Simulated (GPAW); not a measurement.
An input for GPAW 26.7.0 (NaCl (Fm-3m)):

```python
import json
import numpy as np
from gpaw.mpi import world
from gpaw.response.g0w0 import G0W0

gw = G0W0('full.gpw',
    filename='gw',
    kpts=[0],
    bands=(5, 9),
    ecut=175,
    nbands=233,
    integrate_gamma='WS',
    ppa=True)
gw.calculate()
res = {mode: {k: v for k, v in r.items() if k != 'sigma_eskwn'}
       for mode, r in gw.all_results.items()}

if world.rank == 0:
    with open('result.json', 'w') as f:
        json.dump(res, f, default=lambda x: x.tolist())
```

The database entry behind the starting cell differs from later determinations by our own check (an axis about 0.4 % short against later determinations), so it need not match the best structure at ambient conditions.

```sh
mpirun -n 4 gpaw python run.py
```

The stored states that it reads are on a 6×6×6 mesh. The structure is cubic, space group Fm-3m (No. 225). Conventional cell: a = 5.620 Å, b = 5.620 Å, c = 5.620 Å, α = 90.00°, β = 90.00°, γ = 90.00°. Na has 6 Cl at 2.81 Å nearest. Nearest to Cl lie 6 Na at 2.81 Å. Farther neighbours and most contacts between anions are not listed.

Q: Estimate wall time and host memory on 4 MPI ranks of AMD EPYC 9R45, shared host.

It took 92 s; on shared hardware allow 46 s to 3.1 min. Peak host memory was 1.2 GiB.

The screening grows as filled bands × empty bands × pairs of k points, times the square of the screening basis for the matrix.

[Paths, hosts, dates, memory and timing lines, banners, echoed tables and standing remarks are left out of the program output.]

[Logs are printed without paths, hosts, clocks, repeated set-up lines and the standing remarks that a program may print on its own settings, such as how far it seeks lower states.]

[Runs of the session that timed out or met a known fault of the program may be left out.]

[Hosts, paths, dates, database ids (printed as entryN), source tags and the programs' standing remarks are cut or masked in the printed files.]
